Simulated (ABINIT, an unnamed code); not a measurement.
# TaS2 (P6_3/mmc): zone-centre phonons, part 2 of 4

Which modes does TaS2 (P6_3/mmc) have at the zone centre?

ABINIT 10.8.3; DFT LDA, scalar-relativistic, plane waves, PseudoDojo norm-conserving pseudopotentials.

So far. Step 2 (Relaxing the cell and atoms): The volume changes by +0.4 % from the cell with which this run began. Step 3 (Self-consistent run for the response): The cell stands at -0.20 GPa: the relaxation ran with a smoothed and higher cutoff, and the difference is a stress of the finite basis. The relaxed cell has a = 3.269, c = 11.535 Å (conventional setting).

## Step 4: Linear response at Γ

At q = 0 one unit cell holds all displacements. The response is solved for single atoms along the cell's directions, and symmetry skips those that follow from others. The crystal is treated as a metal, which screens a static field, so no field response is asked.

Input file dfpt_gamma.abi:

```

# common to the responses
getwfk_filepath "gso_WFK"
kptopt 2
nqpt 1
qpt 0.0 0.0 0.0
asr 0
chneut 0

# displacements
rfphon 1
rfatpol 1 6
rfdir 1 1 1
tolvrs 1.0d-10
prtwf 0

# basis, mesh and filling
ecut 25.0
ngkpt 9 9 2
nshiftk 1
shiftk 0.0 0.0 0.0
istwfk *1
occopt 7
tsmear 0.01
nband 35
nstep 100
diemac 1000000.0
prtebands 0
prtgsr 0
useylm 1

# cell and atoms
acell 6.177076607 6.177076607 21.7980683
rprim 
    1.0 0.0 0.0
    -0.5 0.8660254038 0.0
    0.0 0.0 1.0
ntypat 2
znucl 73 16
natom 6
typat 1 1 2 2 2 2
xred 
    0.0 0.0 0.25
    0.0 0.0 0.75
    1/3 2/3 0.1158474573
    2/3 1/3 0.6158474573
    1/3 2/3 0.3841525427
    2/3 1/3 0.8841525427
pp_dirpath "./pseudo"
pseudos "Ta.upf, S.upf"
```

Launch:

```console
OMP_NUM_THREADS=1 mpirun -n 4 abinit dfpt_gamma.abi > dfpt_gamma.log
```

Numbers of over 12 decimals in the logs are rounded to 6 here.

dfpt_gamma.abo, the main output file:

```text
[banners, grids, parts of the stress and lines that vanish by symmetry left out]
- input  file    -> dfpt_gamma.abi
- output file    -> dfpt_gamma.abo
- root for input  files -> dfpt_gammai
- root for output files -> dfpt_gammao

 Symmetries : space group P6_3/m m c (#194); Bravais hP (primitive hexag.)
================================================================================
 Values of the parameters that define the memory need of the present run (RF).
     intxc =       0      iscf =       7    lmnmax =      32     lnmax =       8
     mgfft =     100  mpssoang =       4    mqgrid =    4907     natom =       6
  nloc_mem =       1    nspden =       1   nspinor =       1    nsppol =       1
      nsym =      24    n1xccc =    2501    ntypat =       2    occopt =       7
   xclevel =       1
-    mband =          35        mffmem =           1         mkmem =          21
-   mkqmem =          21        mk1mem =          21           mpw =        4325
      nfft =       90000          nkpt =          82
- my_mband =          35
================================================================================
================================================================================

--------------------------------------------------------------------------------
------------- Echo of variables that govern the present computation ------------
--------------------------------------------------------------------------------
-
- outvars: echo of selected default values
-   iomode0 =  0 , fftalg0 =312 , wfoptalg0 =  0
-
- outvars: echo of global parameters not present in the input file
-  max_nthreads =    1
-
 -outvars: echo values of preprocessed input variables
 [... echo left out ...]
================================================================================

 chkinp: Checking input parameters for consistency.

[...]
== DATASET  1 ==================================================================
-   mpi_nproc: 4, omp_nthreads: 1 (-1 if OMP is not activated)

--- !DatasetInfo
iteration_state: {dtset: 1, }
dimensions: {natom: 6, nkpt: 82, mband: 35, nsppol: 1, nspinor: 1, nspden: 1, mpw: 4325, }
cutoff_energies: {ecut:  25.0, pawecutdg:  -1.0, }
electrons: {nelect:   5.00000000E+01, charge:   0.00000000E+00, occopt:   7.00000000E+00, tsmear:   1.00000000E-02, }
meta: {optdriver: 1, rfphon: 1, }
...

 mkfilename: getwfk from: gso_WFK

 Real(R)+Recip(G) space primitive vectors, cartesian coordinates (Bohr,Bohr^-1):
 R(1)=  6.1770766  0.0000000  0.0000000  G(1)=  0.1618889  0.0934666  0.0000000
 R(2)= -3.0885383  5.3495053  0.0000000  G(2)=  0.0000000  0.1869332  0.0000000
 R(3)=  0.0000000  0.0000000 21.7980683  G(3)=  0.0000000  0.0000000  0.0458756
 Unit cell volume ucvol=  7.2030199E+02 bohr^3
 Angles (23,13,12)=  9.00000000E+01  9.00000000E+01  1.20000000E+02 degrees
 setup1 : take into account q-point for computing boxcut.

 getcut: wavevector=  0.0000  0.0000  0.0000  ngfft=  30  30 100
         ecut(hartree)=     25.000   => boxcut(ratio)=   2.03820

--- Pseudopotential description ------------------------------------------------
- pspini: atom type   1  psp file is ./pseudo/Ta.upf

- pspini: atom type   2  psp file is ./pseudo/S.upf

   3.89458028E+03                                ecore*ucvol(ha*bohr**3)
--------------------------------------------------------------------------------

 ==>  initialize data related to q vector <==

 The list of irreducible perturbations for this q vector is:
    1)    idir= 1    ipert=   1
    2)    idir= 3    ipert=   1
    3)    idir= 1    ipert=   3
    4)    idir= 3    ipert=   3

[...]
The perturbation idir=   2  ipert=   1 is
 symmetric of a previously calculated perturbation.
 So, its SCF calculation is not needed.

 The perturbation idir=   1  ipert=   2 is
 symmetric of a previously calculated perturbation.
 So, its SCF calculation is not needed.

 The perturbation idir=   2  ipert=   2 is
 symmetric of a previously calculated perturbation.
 So, its SCF calculation is not needed.

 The perturbation idir=   3  ipert=   2 is
 symmetric of a previously calculated perturbation.
 So, its SCF calculation is not needed.

[...]
The perturbation idir=   2  ipert=   6 is
 symmetric of a previously calculated perturbation.
 So, its SCF calculation is not needed.

 The perturbation idir=   3  ipert=   6 is
 symmetric of a previously calculated perturbation.
 So, its SCF calculation is not needed.

--------------------------------------------------------------------------------
 Perturbation wavevector (in red.coord.)   0.000000  0.000000  0.000000
 Perturbation : displacement of atom   1   along direction   1
 Found     2 symmetries that leave the perturbation invariant.

[...]
dfpt_looppert : total number of electrons, from k and k+q
  fully or partially occupied states are    5.000000E+01 and    5.000000E+01.
 Initialisation of the first-order wave-functions :
  ireadwf=   0

--- !BeginCycle
iteration_state: {dtset: 1, }
solver: {iscf: 7, nstep: 100, nline: 4, wfoptalg: 0, }
tolerances: {tolvrs: 1.00E-10, }
...

     iter   2DEtotal(Ha)        deltaE(Ha) residm    vres2
-ETOT  1   6.738540     -1.654E+03 2.702E+00 1.679E+02
 ETOT  2   6.115010     -6.235E-01 9.358E-01 1.105E+01
 ETOT  3   6.105823     -9.187E-03 4.157E-02 1.014E-01
 ETOT  4   6.105770     -5.248E-05 2.472E-02 1.484E-01
 ETOT  5   6.105817      4.700E-05 4.949E-03 9.828E-01
[...]
At SCF step   11       vres2   =  6.13E-11 < tolvrs=  1.00E-10 =>converged.
[...]
Mean square residual over all n,k,spin=   44.081E-09; max=  53.229E-06

 Thirteen components of 2nd-order total energy (hartree) are
 1,2,3: 0th-order hamiltonian combined with 1st-order wavefunctions
     kin0=   1.02848494E+03 eigvalue=   1.76696430E+02  local=  -7.47067425E+02
 4,5,6: 1st-order hamiltonian combined with 1st and 0th-order wfs
 loc psp =  -2.28537878E+03  Hartree=   5.18116445E+02     xc=  -9.16615258E+01
 note that "loc psp" includes a xc core correction that could be resolved
 7,8,9: eventually, occupation + non-local contributions
    edocc=   2.46853020E+02     enl0=   5.22978690E+02   enl1=  -1.02342237E+03
 1-9 gives the relaxation energy (to be shifted if some occ is /=2.0)
   erelax=  -1.65440057E+03
 10,11,12 Non-relaxation  contributions : frozen-wavefunctions and Ewald
 fr.local=   1.05166053E+03 fr.nonlo=   5.13180969E+02  Ewald=   5.13210899E+01
 13,14 Frozen wf xc core corrections (1) and (2)
 frxc 1  =  -1.67879009E+02  frxc 2 =   2.12222758E+02
 Resulting in :
 2DEtotal=    0.6105761467E+01 Ha. Also 2DEtotal=    0.166146233603E+03 eV
    (2DErelax=   -1.6544005718E+03 Ha. 2DEnonrelax=    1.6605063332E+03 Ha)
    (  non-var. 2DEtotal :    6.1057618157E+00 Ha)

[...]
Perturbation wavevector (in red.coord.)   0.000000  0.000000  0.000000
 Perturbation : displacement of atom   1   along direction   3
 Found     6 symmetries that leave the perturbation invariant.

[...]
dfpt_looppert : total number of electrons, from k and k+q
  fully or partially occupied states are    5.000000E+01 and    5.000000E+01.
 Initialisation of the first-order wave-functions :
  ireadwf=   0

--- !BeginCycle
iteration_state: {dtset: 1, }
solver: {iscf: 7, nstep: 100, nline: 4, wfoptalg: 0, }
tolerances: {tolvrs: 1.00E-10, }
...

     iter   2DEtotal(Ha)        deltaE(Ha) residm    vres2
-ETOT  1   141.56901053114     -2.475E+04 3.195E+01 3.686E+05
[...]
At SCF step   17       vres2   =  7.41E-12 < tolvrs=  1.00E-10 =>converged.
[...]
Mean square residual over all n,k,spin=   26.200E-12; max=  10.323E-09

 Thirteen components of 2nd-order total energy (hartree) are
 1,2,3: 0th-order hamiltonian combined with 1st-order wavefunctions
     kin0=   1.32879074E+04 eigvalue=   2.16471484E+03  local=  -9.70586828E+03
 4,5,6: 1st-order hamiltonian combined with 1st and 0th-order wfs
 loc psp =  -3.67893449E+04  Hartree=   1.03962927E+04     xc=  -1.16806806E+03
 note that "loc psp" includes a xc core correction that could be resolved
 7,8,9: eventually, occupation + non-local contributions
    edocc=   3.09521410E+03     enl0=   6.70657983E+03   enl1=  -1.27642000E+04
 1-9 gives the relaxation energy (to be shifted if some occ is /=2.0)
   erelax=  -2.47767725E+04
 10,11,12 Non-relaxation  contributions : frozen-wavefunctions and Ewald
 fr.local=   1.52088218E+04 fr.nonlo=   6.42039563E+03  Ewald=   2.70908495E+03
 13,14 Frozen wf xc core corrections (1) and (2)
 frxc 1  =  -2.09026421E+03  frxc 2 =   2.64055042E+03
 Resulting in :
 2DEtotal=    0.1118161637E+03 Ha. Also 2DEtotal=    0.304267281764E+04 eV
    (2DErelax=   -2.4776772465E+04 Ha. 2DEnonrelax=    2.4888588628E+04 Ha)
    (  non-var. 2DEtotal :    1.1181616332E+02 Ha)

[...]
Perturbation wavevector (in red.coord.)   0.000000  0.000000  0.000000
 Perturbation : displacement of atom   3   along direction   1
 The set of symmetries contains only one element for this perturbation.

[...]
dfpt_looppert : total number of electrons, from k and k+q
  fully or partially occupied states are    5.000000E+01 and    5.000000E+01.
 Initialisation of the first-order wave-functions :
  ireadwf=   0

--- !BeginCycle
iteration_state: {dtset: 1, }
solver: {iscf: 7, nstep: 100, nline: 4, wfoptalg: 0, }
tolerances: {tolvrs: 1.00E-10, }
...

     iter   2DEtotal(Ha)        deltaE(Ha) residm    vres2
-ETOT  1   3.153081     -2.554E+02 1.340E+00 4.205E+02
[...]
At SCF step   13       vres2   =  7.29E-12 < tolvrs=  1.00E-10 =>converged.
[...]
Mean square residual over all n,k,spin=   38.835E-09; max=  49.615E-06

 Thirteen components of 2nd-order total energy (hartree) are
 1,2,3: 0th-order hamiltonian combined with 1st-order wavefunctions
     kin0=   2.58921823E+02 eigvalue=  -1.32885575E+01  local=  -1.74032537E+02
 4,5,6: 1st-order hamiltonian combined with 1st and 0th-order wfs
 loc psp =  -1.65427067E+02  Hartree=   5.42459014E+01     xc=  -1.87324704E+01
 note that "loc psp" includes a xc core correction that could be resolved
 7,8,9: eventually, occupation + non-local contributions
    edocc=   1.04227890E+01     enl0=   1.38193500E+02   enl1=  -3.46033830E+02
 1-9 gives the relaxation energy (to be shifted if some occ is /=2.0)
   erelax=  -2.55730449E+02
 10,11,12 Non-relaxation  contributions : frozen-wavefunctions and Ewald
 fr.local=   6.12083676E+01 fr.nonlo=   1.77074391E+02  Ewald=   2.58783906E+01
 13,14 Frozen wf xc core corrections (1) and (2)
 frxc 1  =  -3.16236887E+01  frxc 2 =   2.59914735E+01
 Resulting in :
 2DEtotal=    0.2798485266E+01 Ha. Also 2DEtotal=    0.761506634661E+02 eV
    (2DErelax=   -2.5573044850E+02 Ha. 2DEnonrelax=    2.5852893377E+02 Ha)
    (  non-var. 2DEtotal :    2.7984852835E+00 Ha)

[...]
Perturbation wavevector (in red.coord.)   0.000000  0.000000  0.000000
 Perturbation : displacement of atom   3   along direction   3
 Found     6 symmetries that leave the perturbation invariant.

--------------------------------------------------------------------------------

--------------------------------------------------------------------------------

 dfpt_looppert : total number of electrons, from k and k+q
  fully or partially occupied states are    5.000000E+01 and    5.000000E+01.
 Initialisation of the first-order wave-functions :
  ireadwf=   0

--- !BeginCycle
iteration_state: {dtset: 1, }
solver: {iscf: 7, nstep: 100, nline: 4, wfoptalg: 0, }
tolerances: {tolvrs: 1.00E-10, }
...

     iter   2DEtotal(Ha)        deltaE(Ha) residm    vres2
-ETOT  1   207.30180408904     -3.968E+03 7.967E+00 2.162E+06
[...]
ETOT 17   74.003771195925     -1.955E-10 4.473E-08 2.737E-10
 ETOT 18   74.003771196184      2.592E-10 1.635E-08 2.722E-11

 At SCF step   18       vres2   =  2.72E-11 < tolvrs=  1.00E-10 =>converged.
[...]
Mean square residual over all n,k,spin=   41.391E-12; max=  16.355E-09

 Thirteen components of 2nd-order total energy (hartree) are
 1,2,3: 0th-order hamiltonian combined with 1st-order wavefunctions
     kin0=   3.32741851E+03 eigvalue=  -1.79097997E+02  local=  -2.24406442E+03
 4,5,6: 1st-order hamiltonian combined with 1st and 0th-order wfs
 loc psp =  -3.81238944E+03  Hartree=   1.55185955E+03     xc=  -2.37494219E+02
 note that "loc psp" includes a xc core correction that could be resolved
 7,8,9: eventually, occupation + non-local contributions
    edocc=   1.08103943E+02     enl0=   1.77469139E+03   enl1=  -4.39044408E+03
 1-9 gives the relaxation energy (to be shifted if some occ is /=2.0)
   erelax=  -4.10141676E+03
 10,11,12 Non-relaxation  contributions : frozen-wavefunctions and Ewald
 fr.local=   4.29404111E+02 fr.nonlo=   2.27541575E+03  Ewald=   1.54392143E+03
 13,14 Frozen wf xc core corrections (1) and (2)
 frxc 1  =  -3.93013187E+02  frxc 2 =   3.19692424E+02
 Resulting in :
 2DEtotal=    0.7400377120E+02 Ha. Also 2DEtotal=    0.201374520168E+04 eV
    (2DErelax=   -4.1014167573E+03 Ha. 2DEnonrelax=    4.1754205285E+03 Ha)
    (  non-var. 2DEtotal :    7.4003770339E+01 Ha)

[...]
---- first-order wavefunction calculations are completed ----

 ==> Compute Derivative Database <==

 [... matrices left out ...]
  Phonon wavevector (reduced coordinates) :  0.00000  0.00000  0.00000
 Phonon energies in Hartree :
  -1.368669E-05 -1.368669E-05  2.034186E-05  1.449678E-04  1.449678E-04
   2.330385E-04  1.055680E-03  1.055680E-03  1.064400E-03  1.064400E-03
   1.356642E-03  1.356642E-03  1.371608E-03  1.371608E-03  1.597444E-03
   1.757267E-03  1.764045E-03  1.810639E-03
 Phonon frequencies in cm-1    :
- -3.003882E+00 -3.003882E+00  4.464522E+00  3.181676E+01  3.181676E+01
-  5.114604E+01  2.316951E+02  2.316951E+02  2.336089E+02  2.336089E+02
-  2.977485E+02  2.977485E+02  3.010333E+02  3.010333E+02  3.505984E+02
-  3.856756E+02  3.871632E+02  3.973893E+02

== END DATASET(S) ==============================================================
================================================================================

 -outvars: echo values of variables after computation
            acell      6.1770766070E+00  6.1770766070E+00  2.1798068300E+01 Bohr
           etotal      7.4003771196E+01
            fcart      0.0000000000E+00  0.0000000000E+00  0.0000000000E+00
           strten      0.0000000000E+00  0.0000000000E+00  0.0000000000E+00
================================================================================
```

Read from the output:

* largest acoustic frequency at the zone centre before the sum rule: 4.46 cm⁻¹
* highest optical zone-centre mode (no LO-TO term): 397.4 cm⁻¹
* lowest optical zone-centre mode: 31.82 cm⁻¹

The acoustic modes at Γ come out as far as 4.5 cm⁻¹ from zero, where they should vanish, a small numerical error.

(Continued in part 3 of 4.)

[Host names and launcher messages were left out of these logs when they were recorded.]

[Logs are printed without paths, hosts, clocks, repeated set-up lines and the standing remarks that a program may print on its own settings, such as how far it seeks lower states.]

[Hosts, paths, dates, database ids (printed as entryN), source tags and the programs' standing remarks are cut or masked in the printed files.]
